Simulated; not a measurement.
# Bands by layer and vacuum level of monolayer TiIN, part 3 of 4

How far below the vacuum do the levels of monolayer TiIN lie, and where along the normal do they sit?

DFT, r2SCAN, plane-wave PAW, default files, scalar-relativistic (the session's first sound run).

So far, gap on the k-mesh (eV): step 2 (the crystal that the slab is cut from) 0.335.

## (4) Bands by layer (continued)

A(k,E), total, spin dn over k along the path and E. Zero: valence-band maximum.

Ten even steps from '_' (0.05 eV⁻¹) to '@' (5.10 eV⁻¹), each cell a mean:
```
====--====------::----::::--====++====**%%@@@@@@%%##++++++==
##########********==----==++==--::::::::----------++******##
##%%@@@@##******++****++++++==++++++++++======++++======**##
****++==--::..::::--==****++++++++++++==----======++##%%##**
..........::..__....--::..............::--------------::....
__________..::::::::..______________________________________
::....______::====--::::::::--::________________________..::
======--::..==++========--------::____________________::====
....::--==**##++==--....______..--..______________..--==....
----------**======++==::....__....==::..........::****++==--
====--==****--::::--==============**##**######%%%%++--::----
------++##====------====::::::::::==%%++++++++==----========
--::--==--::--========++++==========--==::::--==++----::----
--======..........::------::::::......++%%@@%%++::......::::
++++##--::::------------==++--::--++##@@%%##**####**++******
%%@@%%%%##++========++**##%%@@%%####++::..::----==++##%%%%%%
--::::::--====------::::::--**##**--....________..::==++==--
__________....::::::::::::::....::====--........--==::..____
______________________..____________..--========--..________
__________________________________________......____________
____________________________________________________________
____________________________________________________________
```
Columns: k along the path (Å⁻¹) from 0 to 3.38 (not evenly spaced); rows upwards: E (eV) from -7.63 to 3.19.

A(k,E), top over k along the path and E. Zero: valence-band maximum.

Values in eV⁻¹, 12 rows by 16 columns, each cell a mean:
```
0.55 0.43 0.50 0.48 0.44 0.30 0.27 0.35 0.34 0.24 0.31 0.54 0.57 0.56 0.54 0.57
0.63 0.70 0.51 0.44 0.46 0.50 0.51 0.44 0.44 0.41 0.32 0.27 0.27 0.32 0.44 0.59
0.22 0.16 0.13 0.14 0.22 0.32 0.25 0.24 0.21 0.19 0.25 0.22 0.21 0.24 0.27 0.23
1.08 0.50 0.22 0.61 1.05 0.96 1.06 1.15 0.64 0.10 0.08 0.07 0.07 0.09 0.23 0.97
0.79 1.37 1.64 2.12 1.50 0.90 0.66 0.55 1.03 0.44 0.17 0.15 0.16 0.41 1.47 0.90
0.54 0.86 1.58 1.25 1.29 1.52 1.16 1.03 1.14 2.07 1.54 1.62 1.82 1.91 0.68 0.45
0.87 0.69 1.49 1.05 1.12 1.48 1.72 1.42 1.45 2.05 1.99 1.33 1.28 1.11 1.06 1.03
0.48 1.38 0.32 0.33 0.38 0.39 0.57 0.83 0.72 0.45 1.67 1.69 1.19 0.68 0.45 0.37
1.73 0.94 0.50 0.24 0.20 0.31 0.47 0.64 0.71 0.75 0.46 0.95 1.24 1.45 1.59 1.70
0.26 0.11 0.14 0.24 0.24 0.19 0.17 0.21 0.21 0.17 0.14 0.14 0.18 0.29 0.36 0.32
0.06 0.04 0.03 0.04 0.04 0.04 0.04 0.04 0.04 0.04 0.07 0.12 0.12 0.07 0.06 0.06
0.03 0.02 0.02 0.02 0.02 0.02 0.02 0.02 0.02 0.02 0.02 0.03 0.03 0.03 0.03 0.03
```
Columns: k along the path (Å⁻¹) from 0 to 3.38 (not evenly spaced); rows upwards: E (eV) from -7.63 to 3.19.

A(k,E), middle over k along the path and E. Zero: valence-band maximum.

Ten even steps from '0' (0.1 eV⁻¹) to '9' (8.6 eV⁻¹), each cell a mean:
```
433443322222224455568999865444
777776666433454322223333456667
889876665665555555555555554467
665432112346655555544444457876
111112100122111111123333333211
000001212210000000000000000000
000000132100000000000000000000
000000122111000000000000000000
000011222200000000000000001100
232222111221000001000000124432
332243100112111112222223332223
212332211111000001111111122222
222212233212110111011123321112
342100111222310001125664110112
543222222223453234676334444566
556775444456689876411111124555
111234443322236763100000014321
000001122222221124531111342000
000000000001000000134544310000
000000000000000000000111000000
000000000000000000000000000000
000000000000000000000000000000
```
Columns: k along the path (Å⁻¹) from 0 to 3.38 (not evenly spaced); rows upwards: E (eV) from -7.63 to 3.19.

Peaks of A(k,E) at the labelled points: for each region the eleven nearest the zero at most, each over 6 % of that point's highest, and the highest may be left out; weight and spread sum the levels within three half widths or 0.3 eV, so near peaks share levels. Peaks of the spectral function, the first 40 of 101 rows:

```tsv
point	weight on	E (eV)	A (1/eV)	weight near the peak	rms spread of levels (eV)
X	total	-4.65	8.957	8	0.15
X	total	-4.41	9.279	12	0.359
X	total	-3.83	7.71	8	0.282
X	total	-2.69	7.08	4	0
X	total	-1.77	6.949	4	0
X	total	-0.31	6.759	4	0
X	total	1.55	8.344	8	0.198
X	total	1.93	9.162	12	0.34
X	total	2.37	8.862	12	0.371
X	total	2.83	7.863	8	0.237
X	top	-4.67	2.764	2.165	0.138
X	top	-2.69	1.92	1.152	0
X	top	-1.77	0.675	0.324	0
X	top	-0.31	2.996	1.856	0
X	top	1.55	0.71	0.628	0.197
X	top	1.93	0.689	0.785	0.314
X	top	2.37	0.515	0.993	0.402
X	top	2.83	0.955	0.701	0.197
X	middle	-4.39	5.55	7.598	0.336
X	middle	-3.83	6.946	6.611	0.277
X	middle	-2.69	3.255	1.705	0
X	middle	-1.77	5.61	3.358	0
X	middle	-0.31	0.772	0.292	0
X	middle	1.57	6.949	6.771	0.198
X	middle	1.93	7.815	10.46	0.341
X	middle	2.37	7.845	10.04	0.36
X	middle	2.83	5.969	6.609	0.235
Γ	total	-4.67	6.998	4	0.017
Γ	total	-3.89	4.016	2	0
Γ	total	-2.87	6.677	4	0.053
Γ	total	-2.27	4.341	4	0.279
Γ	total	-1.23	6.667	6	0.26
Γ	total	-0.65	6.178	6	0.285
Γ	total	0.05	6.626	6	0.269
Γ	total	1.93	7.661	6	0.184
Γ	total	2.31	6.133	10	0.345
Γ	total	2.67	7.688	6	0.181
Γ	top	-5.27	0.476	0.282	0.094
Γ	top	-3.87	0.544	0.279	0
Γ	top	-2.83	1.431	1.499	0.288
```

The DOS has structure finer than the step of the table below, so its rows give means over 1 eV, whole bins alone (the curve runs from -17.8 to 3.44 eV). Peaks (eV: height): total -4.2: 8.69, 1.6: 8.49, 2.2: 8.30, 3.0: 7.59; I 5p -4.2: 2.66, -2.6: 4.08, -2.2: 4.81, -1.2: 3.19; N 2p -5.5: 2.06, -4.6: 4.18, -1.7: 2.22, 3.1: 1.18; Ti 3d -4.2: 2.31, 1.6: 7.42, 2.2: 6.86, 3.0: 5.03; I 5s -12.8: 4.41.

* holds the states left over by the projection beside any projected weight of its own. DOS against E, zero at the valence-band maximum; means over each step; 7 of 8 lines; values in states/eV/cell:

```tsv
E (eV)	total	I 5p	N 2p	Ti 3d	I 5s	Ti 4s	Ti 4p*
-17	0	0	0	0	0	0	0
-16	0.492	9.9e-4	0.00301	0.0183	0.00452	0.164	0.00681
-15	2.64	0.00480	0.0185	0.314	0.0138	0.274	0.0501
-14	0.863	0.00159	0.00340	0.107	0.00317	0.0167	0.0196
-13	2.43	0.0244	0.00866	0.0448	2.21	0.0840	0.00445
-12	1.57	0.0147	0.00442	0.0475	1.48	0.0157	0.00176
-11	0	0	0	0	0	0	0
-10	0	0	0	0	0	0	0
-9	0	0	0	0	0	0	0
-8	0	0	0	0	0	0	0
-7	0	0	0	0	0	0	0
-6	0.981	0.0347	0.588	0.233	0.00594	0.105	0.0111
-5	3.56	0.409	2.02	0.869	0.0223	0.158	0.0649
-4	6.21	1.77	2.56	1.64	0.0381	0.0871	0.0833
-3	3.86	2.19	0.821	0.656	0.0390	0.0775	0.0452
-2	5.69	3.34	1.47	0.746	0.0150	0.0435	0.0542
-1	3.10	2.17	0.572	0.283	0.0131	0.0147	0.0397
0	0.638	0.479	0.0320	0.119	1.6e-5	5.2e-6	0.00760
1	2.52	0.189	0.140	2.14	0.00238	0.00496	0.0267
2	6.83	0.457	0.507	5.68	0.0142	0.0470	0.0913
```

This run's widths, added to any smearing of the DOS itself: Gaussian 0.3 eV, Lorentzian 0.1 eV plus 0.05 an eV of depth. The intensity by binding energy, zero at the valence-band maximum; values in % of the maximum within 13 eV:

```tsv
binding energy (eV)	21.2 eV	60 eV	1486.7 eV	5950 eV
-1	1.01	0.758	1.25	1.13
0	7.33	4.54	11.3	10.2
1	41.7	22.4	63.5	57.9
2	77.8	51.1	97.4	87.3
3	49.1	35.6	60.4	53.9
4	87.0	85.5	56.0	46.0
5	44.7	46.5	17.4	12.8
6	14.9	15.9	4.97	3.53
7	2.12	2.27	1.63	1.48
8	0.969	1.13	1.43	1.45
9	0.578	0.831	1.76	1.93
10	0.389	0.823	2.88	3.36
11	0.281	1.22	7.02	8.75
12	-	4.56	42.8	56.4
13	-	6.83	59.4	76.6
14	-	11.4	23.1	16.4
15	-	19.4	30.4	13.7
16	-	5.66	10.4	5.44
17	-	1.52	3.00	1.93
```

Maxima picked by a test of local sharpness, so broad peaks and shoulders can be missing; peaks within 0.45 eV of a curve's cut are left out. Valence peaks, by row:

```tsv
photon energy (eV)	binding energy (eV)	height (% of the maximum within 13 eV)	main shell	its share (%)
21.2	4.281	100	N 2p	54.59
21.2	1.931	78.18	I 5p	50.41
60	14.63	24.63	N 2s	65.63
60	12.63	7.765	I 5s	52.44
60	4.331	100	Ti 3d	50.6
60	1.831	53.08	N 2p	45.71
1487	14.63	37.43	N 2s	83.34
1487	12.58	75.9	I 5s	94.9
1487	4.131	58.18	I 5p	80.92
1487	2.131	100	I 5p	94.62
1487	1.331	75.09	I 5p	94.62
5950	14.53	17.17	N 2s	59.02
5950	12.58	100	I 5s	98.07
5950	4.131	47.37	I 5p	92.63
5950	2.131	89.96	I 5p	98.05
5950	1.281	67.87	I 5p	97.8
```

From the valence-band maximum. Planar mean, electrostatic potential against z:

```tsv
z (Å)	planar mean, electrostatic potential (eV)
0.0	5.53
0.5	5.53
1.0	5.53
1.5	5.53
2.0	5.53
2.5	5.53
3.0	5.53
3.5	5.53
4.0	5.53
4.5	5.53
5.0	5.50
5.5	5.37
6.0	4.76
6.5	1.94
7.0	-1.10
7.5	-0.720
8.0	-1.29
8.5	1.06
9.0	-1.94
9.5	-7.38
10.0	-11.8
10.5	-12.3
11.0	-9.07
11.5	-3.42
12.0	0.986
12.5	-0.746
13.0	-0.979
13.5	-1.01
14.0	0.628
14.5	4.34
15.0	5.28
15.5	5.48
16.0	5.52
16.5	5.53
17.0	5.53
17.5	5.53
18.0	5.53
18.5	5.53
19.0	5.53
19.5	5.53
20.0	5.53
20.5	5.53
```

Shapes are the site's partial DOS without matrix elements, which overweights lines from ligand s bands. Intensity against emission energy less the core level's binding energy, zero at the valence-band maximum; read off at these points; values in % of the unpolarised maximum:

```tsv
emission energy less the core level's binding energy (eV)	Ti L-alpha	N K	N K, E along x	N K, E along y	N K, E along z
-17.50	0.808	0.108	0.107	0.116	0.100
-17.00	1.19	0.130	0.128	0.140	0.123
-16.50	1.99	0.176	0.170	0.188	0.170
-16.00	3.75	0.270	0.262	0.291	0.257
-15.50	7.30	0.414	0.419	0.473	0.351
-15.00	12.6	0.540	0.552	0.663	0.406
-14.66	14.6	0.549	0.540	0.695	0.411
-14.50	14.2	0.523	0.502	0.662	0.404
-14.00	9.30	0.399	0.347	0.458	0.391
-13.50	5.19	0.372	0.270	0.314	0.532
-13.00	4.44	0.449	0.277	0.278	0.792
-12.50	4.48	0.475	0.314	0.284	0.828
-12.00	3.36	0.411	0.324	0.304	0.606
-11.50	1.94	0.358	0.326	0.337	0.410
-11.00	1.25	0.365	0.357	0.386	0.352
-10.50	1.02	0.410	0.412	0.453	0.364
-10.00	0.963	0.480	0.487	0.544	0.407
-9.50	1.00	0.579	0.591	0.669	0.476
-9.00	1.11	0.720	0.738	0.848	0.573
-8.50	1.32	0.929	0.952	1.12	0.715
-8.00	1.68	1.26	1.29	1.57	0.927
-7.50	2.31	1.86	1.89	2.41	1.27
-7.00	3.71	3.26	3.31	4.56	1.91
-6.50	7.96	8.33	8.33	13.1	3.57
-6.00	19.6	23.7	22.1	39.3	9.64
-5.50	36.6	44.5	41.1	67.9	24.5
-5.00	59.8	68.9	77.8	76.6	52.5
-4.50	92.6	98.0	116	85.1	92.4
-4.36	98.2	99.8	116	85.9	97.6
-4.26	99.8	98.3	112	85.3	97.8
-4.00	94.8	85.5	91.4	78.6	86.6
-3.50	67.2	52.6	52.1	52.8	52.8
-3.00	50.5	36.1	36.7	33.4	38.3
-2.50	49.4	37.8	36.1	28.0	49.3
-2.00	49.5	50.4	36.6	28.6	86.1
-1.50	39.2	48.7	33.8	35.0	77.3
-1.00	24.0	24.5	20.0	24.4	29.0
-0.50	13.5	8.52	8.56	10.2	6.77
0.00	7.57	3.10	4.00	3.00	2.32
0.50	2.87	1.34	1.50	1.16	1.34
1.00	1.42	0.836	0.806	0.763	0.939
```

Sums over each group's atoms; left-over states aren't shared out by site. Site centres, by row:

```tsv
group	element	shell	occupied states	centre of occupied part (eV)	centre up to the window's top (eV)
layer 1	I	5s	1.921	-12.29	-12.1
layer 1	I	5p	5.212	-2.437	-2.013
layer 2	Ti	4s	0.5194	-9.913	-8.058
layer 2	Ti	3d	2.523	-4.699	0.002484
layer 2	N	2s	1.57	-14.34	-13.57
layer 2	N	2p	4.049	-3.744	-2.81
layer 3	N	2s	1.57	-14.34	-13.57
layer 3	N	2p	4.049	-3.744	-2.81
layer 3	Ti	4s	0.5194	-9.913	-8.058
layer 3	Ti	3d	2.523	-4.699	0.002483
other layers	I	5s	1.921	-12.29	-12.1
other layers	I	5p	5.212	-2.437	-2.013
```

The spectra weight each projected shell by its atomic cross section (Dirac–Hartree–Slater) and angular factor, for unpolarised light with the analyser at 54.7° from the beam. Broadening, on top of any smearing of the DOS itself: a Gaussian of 0.3 eV and a Lorentzian of 0.1 eV plus 0.05 times the binding energy (full widths), Fermi edge at 300 K. Each atom is damped by exp[−depth/(λ cos θ)], θ = 0° from the normal, λ from the universal curve. Curves are cut 10 eV under the photon energy, above any shell that the free atom's threshold puts out of reach, or at the lower edge of the window: 11.2 eV at 21.2 eV, 17.8 eV at 60 eV, 17.8 eV at 1486.7 eV and 17.8 eV at 5950 eV. A star in tables and legends marks shells that hold the states left over by the projection (0.6 % of the filled ones), a stand-in for orbitals that the files don't project on. Dipole terms alone, which is rough above 3 keV; no background, satellites or final-state effects.

How the area divides among the shells (%):

```tsv
shell	21.2 eV	60 eV	1486.7 eV	5950 eV
I 5s	0.0	2.2	25.7	37.9
I 5p	36.1	5.9	55.3	55.8
Ti 4s	0.1	0.3	1.6	1.5
Ti 3d	20.2	45.1	3.2	0.2
N 2s	0.0	9.7	12.5	4.5
N 2p	43.6	36.7	1.6	0.1
```

Cross sections used, in Mb an electron:

```tsv
shell	21.2 eV	60 eV	1486.7 eV	5950 eV
I 5s	-	0.063	9.6e-4	7.1e-5
I 5p	1.9	0.062	7.5e-4	3.8e-5
Ti 4s	0.081	0.043	2.3e-4	1.0e-5
Ti 3d	2.5	1.2	9.2e-5	3.0e-7
N 2s	-	0.42	5.8e-4	1.0e-5
N 2p	3.1	0.61	2.8e-5	1.2e-7
```

Regions along c: top from 11.8 to 17.2 Å, middle from 8.9 to 11.8 Å.

States with weight above 0.08 nearest the zero at X of the zone, within the window kept, -6.0 to 3.2 eV (levels that the program groups as degenerate share a row):

```tsv
E (eV)	weight, total	weight, top	weight, middle	spin
-1.76	2.00	0.16	1.68	down
-1.76	2.00	0.16	1.68	up
-0.30	2.00	0.93	0.15	down
-0.30	2.00	0.93	0.15	up
1.54	2.00	0.17	1.67	down
1.54	2.00	0.17	1.67	up
1.93	2.00	0.15	1.72	down
1.93	2.00	0.15	1.72	up
2.37	2.00	0.08	1.84	down
2.37	2.00	0.08	1.84	up
```

States with weight above 0.08 nearest the zero at Y of the zone, within the window kept, -6.0 to 3.2 eV (levels that the program groups as degenerate share a row):

```tsv
E (eV)	weight, total	weight, top	weight, middle	spin
-2.11	2.00	0.70	0.60	down
-2.11	2.00	0.70	0.60	up
-0.24	2.00	0.82	0.36	down
-0.24	2.00	0.82	0.36	up
1.48	2.00	0.16	1.69	down
1.48	2.00	0.16	1.69	up
2.19	2.00	0.14	1.72	down
2.19	2.00	0.14	1.72	up
2.90	2.00	0.17	1.67	down
2.90	2.00	0.17	1.67	up
```

States with weight above 0.08 nearest the zero at S of the zone, within the window kept, -6.0 to 3.2 eV (levels that the program groups as degenerate share a row):

```tsv
E (eV)	weight, total	weight, top	weight, middle	spin
-2.21	2.00	0.88	0.23	down
-2.21	2.00	0.88	0.23	up
-2.10	2.00	0.54	0.94	down
-2.10	2.00	0.54	0.94	up
1.28	2.00	0.12	1.77	down
1.28	2.00	0.12	1.77	up
2.17	2.00	0.10	1.80	down
2.17	2.00	0.10	1.80	up
3.04	2.00	0.08	1.84	down
3.04	2.00	0.08	1.84	up
```

The largest force component on a free atom is 0.055 eV/Å, a little over the usual target of 0.03 eV/Å. The starting moments died away, so the state found is non-magnetic.

The run (SCF, states at listed k-points, fields at the nuclei and DOS, r2SCAN, spin-polarised, TiIN, 6 atoms, k-mesh 8×8×1, cutoff 500 eV) took 2.4 min on 4 threads of Intel Xeon Platinum 8375C at 2.90GHz (Ice Lake), shared host.

[end of part 3 of 4]

[Logs are printed without paths, hosts, clocks, repeated set-up lines and the standing remarks that a program may print on its own settings, such as how far it seeks lower states.]

[Hosts, paths, dates, database ids (printed as entryN), source tags and the programs' standing remarks are cut or masked in the printed files.]

[Maps of the electrostatic potential energy from the program leave out the sawtooth potential of an applied field or a dipole correction, so their vacuum need not be flat; work functions include it.]
